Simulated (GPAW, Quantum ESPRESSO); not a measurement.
Consider KClO3 (R3m).

```xyz
5
Lattice="2.9120 1.6812 3.0349 -2.9120 1.6812 3.0349 0.0000 -3.3625 3.0349" Properties=species:S:1:pos:R:3 pbc="T T T"
K     0.0000    0.0000    8.9359
Cl    0.0000    0.0000    4.4534
O     0.0000   -1.3992    5.0208
O    -1.2117    0.6996    5.0208
O     1.2117    0.6996    5.0208
```

Absorber: atom 3, with 1 Cl at 1.51 Å (terminal, site symmetry m). Method: Quantum ESPRESSO XSpectra, LDA, full core hole (charged cell), 10-atom cell with 5.8 Å between holes, 5×5×5 k points, dipole transitions, Lorentzian half width 0.3 eV up to 4 eV, rising linearly to 2.5 eV at 25 eV (counted from xe0, 1.4 eV below the zero used here).

Question: What does the O K edge look like?

Main maxima up to 24 eV above the zero (height): 0.2 eV (5.79), 1.2 eV (2.69), 7.1 eV (0.99) and 19.5 eV (0.80). A K edge sees empty p states on the absorber. The total-energy difference plus the lowest empty eigenvalue puts the zero at 535.95 eV. One term is added: -8.83 eV, since the hole is spin-paired here and a spin-polarised one costs that much less in the free atom (computed apart). The photon energy is then 527.12 eV. The functional and the charged cell's background leave an error in such absolute values: in the free atom LDA prices this hole 4.1 eV below PBE (computed apart), and PBE is itself good to a few eV.

The O K spectrum (energy from the lowest empty level; intensity scaled to a mean of 1 over the first 20 eV; the points at xe0, where the cut of filled states can leave a spike, are interpolated; polarised curves are means over the symmetry-equivalent atoms):

| E (eV) | isotropic | ε ⊥ c | ε ∥ c |
| --- | --- | --- | --- |
| -2.0 | 0.15 | 0.18 | 0.09 |
| -1.4 | 0.27 | 0.33 | 0.15 |
| -0.8 | 0.59 | 0.72 | 0.32 |
| -0.2 | 2.46 | 3.04 | 1.30 |
| 0.4 | 4.39 | 5.43 | 2.32 |
| 1.0 | 2.39 | 3.14 | 0.91 |
| 1.6 | 2.20 | 2.30 | 1.99 |
| 2.2 | 0.90 | 0.90 | 0.89 |
| 2.8 | 0.53 | 0.54 | 0.50 |
| 3.4 | 0.60 | 0.59 | 0.62 |
| 4.0 | 0.63 | 0.64 | 0.63 |
| 4.6 | 0.69 | 0.65 | 0.76 |
| 5.2 | 0.79 | 0.85 | 0.67 |
| 5.8 | 0.92 | 1.07 | 0.64 |
| 6.4 | 0.93 | 1.08 | 0.63 |
| 7.0 | 0.99 | 1.11 | 0.73 |
| 7.6 | 0.91 | 0.98 | 0.78 |
| 8.2 | 0.86 | 0.88 | 0.82 |
| 8.8 | 0.89 | 0.87 | 0.93 |
| 9.4 | 0.92 | 0.87 | 1.00 |
| 10.0 | 0.91 | 0.87 | 1.00 |
| 10.6 | 0.93 | 0.88 | 1.02 |
| 11.2 | 0.92 | 0.86 | 1.06 |
| 11.8 | 0.87 | 0.79 | 1.04 |
| 12.4 | 0.81 | 0.72 | 0.98 |
| 13.0 | 0.75 | 0.68 | 0.90 |
| 13.6 | 0.70 | 0.65 | 0.79 |
| 14.2 | 0.66 | 0.65 | 0.69 |
| 14.8 | 0.65 | 0.66 | 0.63 |
| 15.4 | 0.66 | 0.69 | 0.60 |
| 16.0 | 0.67 | 0.71 | 0.59 |
| 16.6 | 0.70 | 0.74 | 0.62 |
| 17.2 | 0.73 | 0.76 | 0.66 |
| 17.8 | 0.76 | 0.78 | 0.72 |
| 18.4 | 0.78 | 0.79 | 0.76 |
| 19.0 | 0.79 | 0.80 | 0.79 |
| 19.6 | 0.80 | 0.80 | 0.80 |
| 20.2 | 0.79 | 0.79 | 0.79 |
| 20.8 | 0.78 | 0.78 | 0.77 |
| 21.4 | 0.76 | 0.77 | 0.75 |
| 22.0 | 0.75 | 0.75 | 0.74 |
| 22.6 | 0.73 | 0.74 | 0.73 |
| 23.2 | 0.71 | 0.72 | 0.71 |
| 23.8 | 0.69 | 0.69 | 0.68 |
| 24.4 | 0.66 | 0.67 | 0.66 |
| 25.0 | 0.64 | 0.65 | 0.63 |
| 25.6 | 0.62 | 0.63 | 0.60 |
| 26.2 | 0.60 | 0.61 | 0.58 |
| 26.8 | 0.59 | 0.60 | 0.57 |
| 27.4 | 0.58 | 0.59 | 0.56 |
| 28.0 | 0.57 | 0.58 | 0.55 |
| 28.6 | 0.57 | 0.57 | 0.55 |
| 29.2 | 0.56 | 0.57 | 0.55 |
| 29.8 | 0.56 | 0.56 | 0.54 |
| 30.4 | 0.55 | 0.56 | 0.54 |
| 31.0 | 0.54 | 0.55 | 0.54 |
| 31.6 | 0.54 | 0.54 | 0.53 |

The holes are only 5.8 Å apart, so the shape is probably not converged with cell size; no larger cell was run here. The structure is a computed Materials Project entry and may be a hypothetical form.

Measured cost of this study's runs, whether or not they are used above (LDA, KClO3), on shared hosts:

| program | run | atoms | k-mesh | cutoff | spectrum's k-mesh | empty bands | core hole | hardware | wall time |
| --- | --- | --- | --- | --- | --- | --- | --- | --- | --- |
| Quantum ESPRESSO's pw.x | SCF | 5 | 6×6×6 | 50 Ry | – | – | – | 4 MPI ranks of Arm Neoverse N1 | 49 s |
| Quantum ESPRESSO's xspectra.x | absorption spectrum | 5 | 5×5×5 | 50 Ry | – | – | – | 4 MPI ranks of Arm Neoverse N1 | 2.2 min |
| Quantum ESPRESSO's xspectra.x | a stored spectrum broadened anew | 5 | 5×5×5 | 50 Ry | – | – | – | 1 thread of Arm Neoverse N1 | 7.3 s |
| Quantum ESPRESSO's pw.x | SCF | 10 | 4×4×4 | 50 Ry | – | – | – | 4 MPI ranks of Arm Neoverse N1 | 93 s |
| Quantum ESPRESSO's ld1.x | pseudopotential | 10 | – | – | – | – | FCH | 1 thread of Arm Neoverse N1 | 0.69 s |
| Quantum ESPRESSO's pw.x | SCF | 10 | 4×4×4 | 50 Ry | – | – | FCH | 4 MPI ranks of Arm Neoverse N1 | 1.7 min |
| Quantum ESPRESSO's xspectra.x | absorption spectrum | 10 | 5×5×5 | 50 Ry | – | – | FCH | 4 MPI ranks of Arm Neoverse N1 | 7.6 min |
| Quantum ESPRESSO's xspectra.x | a stored spectrum broadened anew | 10 | 5×5×5 | 50 Ry | – | – | FCH | 1 thread of Arm Neoverse N1 | 7.3 s |
| Quantum ESPRESSO's pw.x | SCF | 10 | 4×4×4 | 50 Ry | – | – | XCH | 4 MPI ranks of Arm Neoverse N1 | 1.7 min |

Each time is that of one step. Some steps read the files of earlier runs, which need not all be listed here.

[Banner, clock and machine lines of the logs are left out without a mark of their own.]

[Logs are printed without paths, hosts, clocks, repeated set-up lines and the standing remarks that a program may print on its own settings, such as how far it seeks lower states.]

[Hosts, paths, dates, database ids (printed as entryN), source tags and the programs' standing remarks are cut or masked in the printed files.]

[Lists of maxima count a maximum above −3 eV only where it reaches 4 % of the highest in the window and stands out from its surroundings by 2 % of it (1.5 % where it reaches 55 %); shoulders and weaker maxima are passed over, and of the rest the first, up to two pre-edge ones and the few strongest are named.]

[This study's Quantum ESPRESSO runs used version 7.5.]
